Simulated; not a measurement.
**Bands by layer and vacuum level of the (110) face of fcc Rh (12-atom slab)**

How far below the vacuum do the levels of the (110) face of fcc Rh (12-atom slab) lie, and where along the normal do they sit?

Program: an electronic-structure code. Level of theory: DFT, PBEsol, plane-wave PAW, default files, scalar-relativistic. Results are calculated unless marked as measured.

This is a report of a sequence of runs, with most program output left out.

**1. Set-up**

The cell holds 12 atoms: 12 Rh. Its edges and angles: a = 3.796 Å, b = 2.684 Å, c = 27.762 Å, α = 90.0°, β = 90.0°, γ = 90.0°. It derives from Rh. How the cell was made: stoichiometric; both faces alike. Regions: L1, 1 atom (1 Rh); L2, 1 atom (1 Rh); L3, 1 atom (1 Rh); mid, 2 atoms (2 Rh); rest, 7 atoms (7 Rh). Vacuum lies along c.

**2. Relaxing the atoms**

The cut or typed positions aren't at rest, and spectra shift with geometry, so the relaxation comes first. 4 atoms are held to stand for the bulk.

input.yaml

```yaml
crystal:
  lattice:
    - [3.7957, 0.0, 0.0]
    - [0.0, 2.6839652093, 0.0]
    - [0.0, 0.0, 27.7618086514]
  atoms:
    - { symbol: Rh, position: [1.0, 0.0, 0.765865399] }
    - { symbol: Rh, position: [0.5, 0.5, 0.717526235] }
    - { symbol: Rh, position: [1.0, 0.0, 0.669187072] }
    - { symbol: Rh, position: [0.5, 0.5, 0.620847908] }
    - { symbol: Rh, position: [1.0, 0.0, 0.572508745] }
    - { symbol: Rh, position: [0.5, 0.5, 0.524169582] }
    - { symbol: Rh, position: [1.0, 0.0, 0.475830418] }
    - { symbol: Rh, position: [0.5, 0.5, 0.427491255] }
    - { symbol: Rh, position: [1.0, 0.0, 0.379152092] }
    - { symbol: Rh, position: [0.5, 0.5, 0.330812928] }
    - { symbol: Rh, position: [1.0, 0.0, 0.282473765] }
    - { symbol: Rh, position: [0.5, 0.5, 0.234134601] }
kpoints:
  mp_grid: { grid: [8, 12, 1] }
scf:
  occupations: { method: fermi_dirac, width: 0.05 }
  n_extra_bands: 11
hamiltonian:
  xc: pbesol
  pseudopotentials: { kind: paw }
output:
  forces: true
  write_potential: true
  volumetric_format: []
relax:
  f_tol: 0.03
  max_steps: 45
  constraints: [{ sites: [4, 5, 6, 7] }]
```

Run with:

```sh
$ dft run input.yaml --threads 4 --pin off --max-ram 12288MiB --backend cpu --events-out ev --progress --plain --runs-dir out
```

Elapsed: 58 s, on 4 threads of Arm Neoverse V2, shared host; peak memory 1.4 GiB; 3.8 min of CPU time.

Relaxation path:

```
step  energy less that of the first step (eV)  largest force component (eV/Å)
   1                                   0.0000                          1.2387
   2                                  -0.1661                          0.5938
   3                                  -0.1993                          0.0408
   4                                  -0.1996                          0.0151
```

Forces are held to the 8 operations that the run works with; a distortion that breaks them can't arise in this run.

The atoms that moved most (Å):

| atom | dx | dy | dz | length |
| --- | --- | --- | --- | --- |
| Rh12 | 0.000 | 0.000 | 0.162 | 0.162 |
| Rh1 | 0.000 | 0.000 | -0.162 | 0.162 |
| Rh9 | 0.000 | 0.000 | 0.034 | 0.034 |
| Rh4 | 0.000 | 0.000 | -0.034 | 0.034 |
| Rh3 | 0.000 | 0.000 | -0.033 | 0.033 |
| Rh10 | 0.000 | 0.000 | 0.033 | 0.033 |
| Rh11 | 0.000 | 0.000 | 0.012 | 0.012 |
| Rh2 | 0.000 | 0.000 | -0.012 | 0.012 |

This step gave:

```yaml
free_energy: -76061.3365 eV
energy_at_zero_smearing: -76061.2595 eV
smearing_term_ts: 0.1540 eV
fermi_energy: 11.05 eV
symmetry_operations: 8
work_function_upper_face: 4.655 eV
work_function_lower_face: 4.655 eV
```

The relaxation ends 17 meV an atom lower, with a largest force component of 0.015 eV/Å on the free atoms.

**3. Bands by layer**

This is the main run. States are solved along the surface zone's path and weighed by where they lie along the normal, since photoemission sees the top layers.

input.yaml

```yaml
crystal:
  lattice:
    - [3.7957, 0.0, 0.0]
    - [0.0, 2.6839652093, 0.0]
    - [0.0, 0.0, 27.7618086514]
  atoms:
    - { symbol: Rh, position: [1.0, 0.0, 0.7600231095] }
    - { symbol: Rh, position: [0.5, 0.5, 0.7170823542] }
    - { symbol: Rh, position: [1.0, 0.0, 0.6679853228] }
    - { symbol: Rh, position: [0.5, 0.5, 0.6196106885] }
    - { symbol: Rh, position: [1.0, 0.0, 0.572508745] }
    - { symbol: Rh, position: [0.5, 0.5, 0.524169582] }
    - { symbol: Rh, position: [1.0, 0.0, 0.475830418] }
    - { symbol: Rh, position: [0.5, 0.5, 0.427491255] }
    - { symbol: Rh, position: [1.0, 0.0, 0.3803893115] }
    - { symbol: Rh, position: [0.5, 0.5, 0.3320146772] }
    - { symbol: Rh, position: [1.0, 0.0, 0.2829176458] }
    - { symbol: Rh, position: [0.5, 0.5, 0.2399768905] }
kpoints:
  mp_grid: { grid: [10, 14, 1] }
scf:
  occupations: { method: fermi_dirac, width: 0.05 }
  n_extra_bands: 11
hamiltonian:
  xc: pbesol
  pseudopotentials: { kind: paw }
output:
  forces: true
  write_potential: true
  volumetric_format: []
  efg: { contact_densities: true }
  dos:
    projected: true
    de: 0.05
    e_range: [-30, 12]
    method: { smearing: { sigma: 0.15, scheme: gaussian } }
  eigenstates:
    kpoints:
      - [0.5, 0.0, 0.0]
      - [0.4375, 0.0, 0.0]
      - [0.375, 0.0, 0.0]
      - [0.3125, 0.0, 0.0]
      - [0.25, 0.0, 0.0]
      - [0.1875, 0.0, 0.0]
      # [... 28 more points ...]
      - [0.5, 0.1, 0.0]
      - [0.5, 0.05, 0.0]
    e_range: [-8.0, 4.0]
    unfold:
      supercell_matrix: [[1, 0, 0], [0, 1, 0], [0, 0, 1]]
      layers:
        axis: 3
        edges: [0.095894, 0.307466, 0.43251, 0.56749, 0.692533, 0.904105]
```

The job ended after 46 s (4 threads; peak memory 1.7 GiB; 3 min of CPU time).

Numbers from this step:

* free energy: -76061.3373 eV
* energy at zero smearing: -76061.2591 eV
* smearing term TS: 0.1565 eV
* zero of energy: Fermi level
* share of occupied states in no projected shell: 0.0116 of the occupied states in the window
* DOS at the Fermi level: 18.78 states/eV/cell
* work function, upper face: 4.657 eV
* work function, lower face: 4.657 eV

A(k,E), total over k along the path and E. Zero: Fermi level.

Values in eV⁻¹, 12 rows by 16 columns, each cell a mean:
```
14.4  9.0  7.6  7.0  7.8  6.9 12.5 12.4 11.5  8.0  6.3  9.9 10.2  6.4  7.8 13.5
 7.2  9.9  8.1  7.8  8.8 11.9  9.4  9.0  9.5  8.1  6.4  2.0  6.4  7.0  7.2  7.2
 7.4  8.6 11.1 11.7 11.8  9.9 11.1  7.6  6.7  6.8  6.2  8.4  8.5  6.9  9.2  8.1
 8.8  8.3  7.2  8.0  8.1  9.0  6.4  4.2  4.7  7.8  6.9  6.2  6.6 11.6 10.9  8.6
11.5 15.6 15.4 10.9  9.7  9.6  5.3  3.1  3.4  8.6 10.8  7.2  8.3  9.9 10.5 10.6
13.8  9.5 10.8 11.7  9.4  5.7  5.2  5.4  5.9  5.2  8.9 12.8 12.8 14.3 13.5 15.2
 3.9  5.7  5.0  7.6  9.2  8.1  7.4  7.9  7.7  6.3  7.3 10.7 12.1 12.3  9.2  3.3
 6.1  3.7  4.1  5.4  7.3  9.0  7.1  7.8  6.6  4.8  6.6  8.0  9.6  9.2  7.1  7.1
 5.7  7.0  7.0  5.3  5.9 10.1 11.7  8.4  8.9 12.6 10.4  6.1  4.7  6.1  8.9  6.4
 8.6  7.5  6.2  5.9  5.1  3.7  6.8  8.6  8.7  6.6  4.4  4.5  3.4  1.4  3.0  7.5
 1.0  2.3  2.2  2.3  1.9  2.0  0.6  1.5  1.5  0.6  0.5  0.5  0.4  0.3  0.4  0.8
 0.2  0.6  2.0  1.6  1.9  0.7  0.2  0.3  0.3  0.2  0.2  0.2  0.2  0.1  0.2  0.2
```
Columns: k along the path (Å⁻¹) from 0 to 4.00 (not evenly spaced); rows upwards: E (eV) from -7.7 to 0.458.

A(k,E), top over k along the path and E. Zero: Fermi level.

Ten even steps from '0' (0.02 eV⁻¹) to '9' (3.45 eV⁻¹), each cell a mean:
```
9956444434533357665654222548632234479
4553343333476785667665444323644445674
3354444444458645454556563100463223533
2235455555654345433344644222144433432
4545556676543453433334332455453236334
2334634434434544323342324333438455542
5444473232355422222213353333233995445
5565457666555432110012334333333655455
5568888766444432122223455443356334655
5654433555433233211132124666776777665
5432333345553223444422233466776764555
1223222323554335554332234655456565211
1121122222346864323344655333443444311
3311122221233332222222222233334322443
3455432222223233344433223322321333123
1112222222223334433445554222111123321
3322332222221244333333332111110001233
2232222222111111222221000000000000122
0001111000110000001000000000000000000
0000000111000000000000000000000000000
0000000000000000000000000000000000000
0000000000000000000000000000000000000
```
Columns: k along the path (Å⁻¹) from 0 to 4.00 (not evenly spaced); rows upwards: E (eV) from -7.7 to 0.458.

A(k,E), middle over k along the path and E. Zero: Fermi level.

Ten even steps from '_' (0.03 eV⁻¹) to '@' (5.41 eV⁻¹), each cell a mean:
```
****==--------::::::::....::--##++++++====----::::++++##----::::--::--==**
++++==::::::::::::::::::::--++====--==--====::__....::::++----::::::::==++
--======--::::::::::::--==++------==--====::::::..______..==::..::::------
::::--==++==--------====++==--==--::--==--::..::::..______..----::::----::
::--==----++**++++====##==--**==--==--::..--::::::==--==--::..::----==--::
::::::==--::--==--==**----====----::::::--::--::--::::::----==..::====--::
==--::--::::..::====::::====::::......::::------::::::::..----++++++::::==
--==++==++------::::::::--==::....______..--++++::::::::::::--==##--::==--
++++++##%%@@**==------====--::......::....==++**++--::::::--++::--++++==++
####**++++++******++==::::....::::..____::::..::++++======----==--==**####
**++------==++======----::............::::..::----**++++++**##%%++++##****
....::----::--==--::----::........::::::--::::::::--**********==##++::....
__..::..........==++++----::::----==++--....::..::--++++++==--++++::..____
::..____......::::::==++::----::------::......::----::::--++##--::----::::
::....____..::::::::::--**==--====--------::::------====++==--==--::..::::
....::::::--::........::==##**====------++**++++**==--::......::++++==....
**==--======::::::::--::::==****==--------++%%**::..........::::::====****
--++==----::::::::::::::....::--============::::::::::::::..________------
....::..................__..____..::--::..____________________________....
______..______......____..________________________________________________
________..________________________________________________________________
__________..________....__________________________________________________
```
Columns: k along the path (Å⁻¹) from 0 to 4.00 (not evenly spaced); rows upwards: E (eV) from -7.7 to 0.458.

Peaks of A(k,E) at the labelled points: for each region the eleven nearest the zero at most, each over 6 % of that point's highest, and the highest may be left out; weight and spread sum the levels within three half widths or 0.3 eV, so near peaks share levels. Peaks of the spectral function, the first 40 of 106 rows:

```
point  weight on  E (eV)  A (1/eV)  weight near the peak  rms spread of levels (eV)
    X      total   -2.96     17.66                    10                      0.124
    X      total   -2.62     14.88                     4                      0.025
    X      total    -2.2     15.35                     6                       0.12
    X      total   -1.94     10.75                     8                      0.181
    X      total   -1.78     9.898                     4                      0.086
    X      total   -1.26     11.23                     4                      0.054
    X      total   -0.84     8.217                     2                          0
    X      total   -0.42     8.784                     4                      0.132
    X      total   -0.16     10.34                     8                      0.214
    X      total     0.1     16.38                    12                      0.193
    X      total    0.38     19.39                    10                       0.13
    X        top   -3.34     2.328                 1.291                      0.156
    X        top   -3.16     1.966                 1.449                      0.172
    X        top   -2.96      2.56                 0.963                      0.105
    X        top   -2.62      2.69                 0.748                      0.025
    X        top    -2.2     2.907                  1.22                      0.123
    X        top   -1.94     2.161                  1.46                      0.167
    X        top    -1.3     2.481                 0.887                      0.053
    X        top   -0.84      1.43                 0.342                          0
    X        top   -0.42     1.596                 0.518                      0.112
    X        top    0.14     3.048                 2.037                      0.125
    X        top    0.36     3.942                 1.955                      0.119
    X     middle   -3.54     2.467                 1.792                      0.135
    X     middle   -3.22     6.975                 2.929                      0.111
    X     middle   -2.62     3.956                 1.129                      0.025
    X     middle    -2.2      3.03                  1.11                      0.118
    X     middle   -1.78     2.844                 1.042                      0.082
    X     middle   -1.22     1.884                 0.568                      0.049
    X     middle   -0.84     1.842                 0.453                          0
    X     middle   -0.42     2.153                 1.217                      0.128
    X     middle   -0.16     3.313                 2.253                      0.201
    X     middle     0.1     4.017                 2.702                      0.202
    X     middle    0.46     4.225                 1.804                       0.09
    Γ      total   -2.44     11.58                     5                       0.15
    Γ      total    -1.9     11.54                     5                      0.117
    Γ      total   -1.32     12.94                     7                       0.15
    Γ      total   -1.04     16.23                     7                       0.13
    Γ      total    -0.7      10.1                     4                       0.13
    Γ      total    -0.2     8.227                     3                      0.083
    Γ      total    0.22      7.58                     4                      0.138
```

The DOS has structure finer than the step of the table below, so its rows give means over 0.5 eV, whole bins alone (the curve runs from -9.82 to 0.175 eV). Peaks (eV: height): total -5.42: 20.4, -2.83: 26.4, -1.02: 19.0; Rh 4d -5.33: 17.8, -2.83: 24.6, -1.02: 17.9; Rh 5s -5.62: 3.32, -2.73: 1.32; Rh 5p* -2.73: 0.498, -2.02: 0.416, -1.43: 0.383.

* holds the states left over by the projection beside any projected weight of its own. The DOS by E, zero at the Fermi level; means over each step; values in states/eV/cell:

| E (eV) | total | Rh 4d | Rh 5s | Rh 5p* |
| --- | --- | --- | --- | --- |
| -9.0 | 0 | 0 | 0 | 0 |
| -8.5 | 4.7e-4 | 0 | 4.7e-4 | 2.2e-6 |
| -8.0 | 0.165 | 4.4e-4 | 0.163 | 0.00119 |
| -7.5 | 0.564 | 0.00722 | 0.549 | 0.00762 |
| -7.0 | 0.853 | 0.0353 | 0.801 | 0.0169 |
| -6.5 | 2.02 | 0.730 | 1.26 | 0.0340 |
| -6.0 | 10.0 | 7.39 | 2.54 | 0.0906 |
| -5.5 | 19.1 | 16.0 | 2.90 | 0.174 |
| -5.0 | 17.2 | 15.5 | 1.44 | 0.192 |
| -4.5 | 14.1 | 13.1 | 0.798 | 0.214 |
| -4.0 | 17.0 | 15.9 | 0.888 | 0.259 |
| -3.5 | 16.8 | 15.5 | 0.964 | 0.271 |
| -3.0 | 22.3 | 20.8 | 1.13 | 0.394 |
| -2.5 | 20.5 | 19.0 | 1.13 | 0.412 |
| -2.0 | 16.0 | 14.8 | 0.832 | 0.368 |
| -1.5 | 17.5 | 16.3 | 0.800 | 0.338 |
| -1.0 | 17.8 | 16.8 | 0.728 | 0.302 |
| -0.5 | 15.6 | 14.7 | 0.602 | 0.247 |

This run's widths, added to any smearing of the DOS itself: Gaussian 0.3 eV, Lorentzian 0.05 eV plus 0.05 an eV of depth. Table of intensity by binding energy, zero at the Fermi level; values in % of the maximum within 13 eV:

```csv
binding energy (eV),21.2 eV,60 eV,150 eV,1486.7 eV,9251.7 eV
-1.0,1.23,1.26,1.24,1.22,1.24
-0.5,2.37,2.45,2.40,2.34,2.34
0.0,42.2,44.9,43.1,41.5,40.1
0.5,71.6,75.2,72.8,70.5,68.5
1.0,80.3,82.6,81.1,79.6,77.8
1.5,78.2,81.4,79.3,77.4,76.3
2.0,73.0,76.3,74.3,72.2,72.2
2.5,88.4,90.0,89.1,88.1,88.6
3.0,92.9,92.5,92.8,93.0,93.0
3.5,74.3,75.1,74.7,74.2,75.0
4.0,72.5,74.1,73.2,72.1,72.6
4.5,62.9,62.1,62.8,63.2,64.8
5.0,67.8,65.3,67.5,68.8,74.6
5.5,63.4,59.5,63.4,65.5,79.5
6.0,33.6,30.8,34.1,35.6,50.5
6.5,9.63,8.91,10.4,10.7,20.6
7.0,3.41,3.27,4.03,4.05,10.7
7.5,1.88,1.83,2.29,2.28,6.52
8.0,1.24,1.20,1.40,1.41,3.25
8.5,0.895,0.866,0.945,0.957,1.56
9.0,0.686,0.665,0.709,0.719,1.03
9.5,0.546,0.530,0.560,0.567,0.766
```

Maxima picked by a test of local sharpness, so broad peaks and shoulders can be missing; peaks within 0.45 eV of a curve's cut are left out. Valence peaks, by row:

| photon energy (eV) | binding energy (eV) | height (% of the maximum within 13 eV) | main shell | its share (%) |
| --- | --- | --- | --- | --- |
| 21.2 | 5.2 | 69.16 | Rh 4d | 99.9 |
| 21.2 | 3.85 | 73.54 | Rh 4d | 99.92 |
| 21.2 | 2.8 | 100 | Rh 4d | 99.92 |
| 21.2 | 1.1 | 81.41 | Rh 4d | 99.92 |
| 21.2 | 0.35 | 72.78 | Rh 4d | 99.93 |
| 60 | 5.15 | 65.97 | Rh 4d | 99.65 |
| 60 | 3.9 | 75.18 | Rh 4d | 99.81 |
| 60 | 2.75 | 100 | Rh 4d | 99.83 |
| 60 | 1.1 | 83.46 | Rh 4d | 99.86 |
| 60 | 0.3 | 77.28 | Rh 4d | 99.88 |
| 150 | 5.2 | 68.87 | Rh 4d | 97.39 |
| 150 | 3.85 | 74.29 | Rh 4d | 98.65 |
| 150 | 2.75 | 100 | Rh 4d | 98.76 |
| 150 | 1.1 | 82.06 | Rh 4d | 98.98 |
| 150 | 0.35 | 74.27 | Rh 4d | 99.1 |
| 1487 | 5.2 | 70.64 | Rh 4d | 97.87 |
| 1487 | 2.8 | 100 | Rh 4d | 98.97 |
| 1487 | 1.1 | 80.78 | Rh 4d | 99.15 |
| 1487 | 0.35 | 71.58 | Rh 4d | 99.24 |
| 9252 | 5.35 | 81.25 | Rh 4d | 75.26 |
| 9252 | 2.8 | 100 | Rh 4d | 88.68 |
| 9252 | 1.15 | 79.06 | Rh 4d | 90.56 |
| 9252 | 0.35 | 69.28 | Rh 4d | 91.51 |

The planar mean, electrostatic potential oscillates, so the rows of the table below give means over windows of 1.3 Å about each position, cut where the curve ends. Its maxima inside the range that stand out by 2 % of the span (Å: eV): 7.2: -13.9, 8.5: -10.3, 9.8: -10.8, 11.3: -11.6, 12.6: -10.8, 13.9: -10.7, 15.2: -10.8, 16.5: -11.6, 17.9: -10.8, 19.2: -10.3, 20.5: -13.9. Its minima: 6.8: -15.4, 7.8: -16.0, 9.3: -15.6, 10.6: -15.8, 11.9: -15.8, 13.2: -15.6, 14.6: -15.6, 15.9: -15.8, 17.2: -15.8, 18.5: -15.6, 20.0: -16.0, 21.0: -15.4.

From the Fermi level. Planar mean, electrostatic potential against z; means over each step:

```csv
z (Å),"planar mean, electrostatic potential (eV)"
0.65,4.66
1.95,4.66
3.25,4.65
4.55,4.45
5.85,-2.46
7.15,-14.7
8.45,-13.0
9.75,-13.2
11.05,-13.6
12.35,-13.2
13.65,-13.2
14.95,-13.2
16.25,-13.6
17.55,-13.3
18.85,-13.0
20.15,-14.6
21.45,-8.87
22.75,3.92
24.05,4.63
25.35,4.66
26.65,4.66
```

Shapes are the site's partial DOS without matrix elements, which overweights lines from ligand s bands. The intensity, Rh L-beta2 by emission energy less the core level's binding energy, zero at the Fermi level; read off at these points:

emission energy less the core level's binding energy (eV), intensity, Rh L-beta2 (% of the unpolarised maximum) and a bar:
```
    -9.75        7.2 
    -9.50        7.9 
    -9.25        8.6 
    -9.00        9.6 #
    -8.75       10.6 #
    -8.50       11.9 ##
    -8.25       13.4 ##
    -8.00       15.2 ###
    -7.75       17.5 ###
    -7.50       20.2 ####
    -7.25       23.5 #####
    -7.00       27.7 #######
    -6.75       32.6 ########
    -6.50       38.5 ##########
    -6.25       45.1 ############
    -6.00       52.2 ###############
    -5.75       59.3 #################
    -5.50       66.0 ###################
    -5.25       71.8 #####################
    -5.00       76.7 ######################
    -4.75       80.9 ########################
    -4.50       84.5 #########################
    -4.25       87.7 ##########################
    -4.00       90.8 ###########################
    -3.75       93.6 ############################
    -3.50       96.1 #############################
    -3.25       98.2 #############################
    -3.00       99.6 ##############################
    -2.75      100.0 ##############################
    -2.50       99.4 ##############################
    -2.25       98.1 #############################
    -2.00       96.2 #############################
    -1.75       94.0 ############################
    -1.50       91.2 ###########################
    -1.25       87.8 ##########################
    -1.00       83.5 #########################
    -0.75       78.1 #######################
    -0.50       71.5 #####################
    -0.25       63.8 ##################
     0.00       55.5 ################
     0.25       47.1 #############
     0.50       39.4 ##########
     0.75       32.8 ########
     1.00       27.4 #######
     1.25       23.1 #####
```

(Part 1 of 2 ends here.)

[Logs are printed without paths, hosts, clocks, repeated set-up lines and the standing remarks that a program may print on its own settings, such as how far it seeks lower states.]

[Hosts, paths, dates, database ids (printed as entryN), source tags and the programs' standing remarks are cut or masked in the printed files.]

[Maps of the electrostatic potential energy from the program leave out the sawtooth potential of an applied field or a dipole correction, so their vacuum need not be flat; work functions include it.]
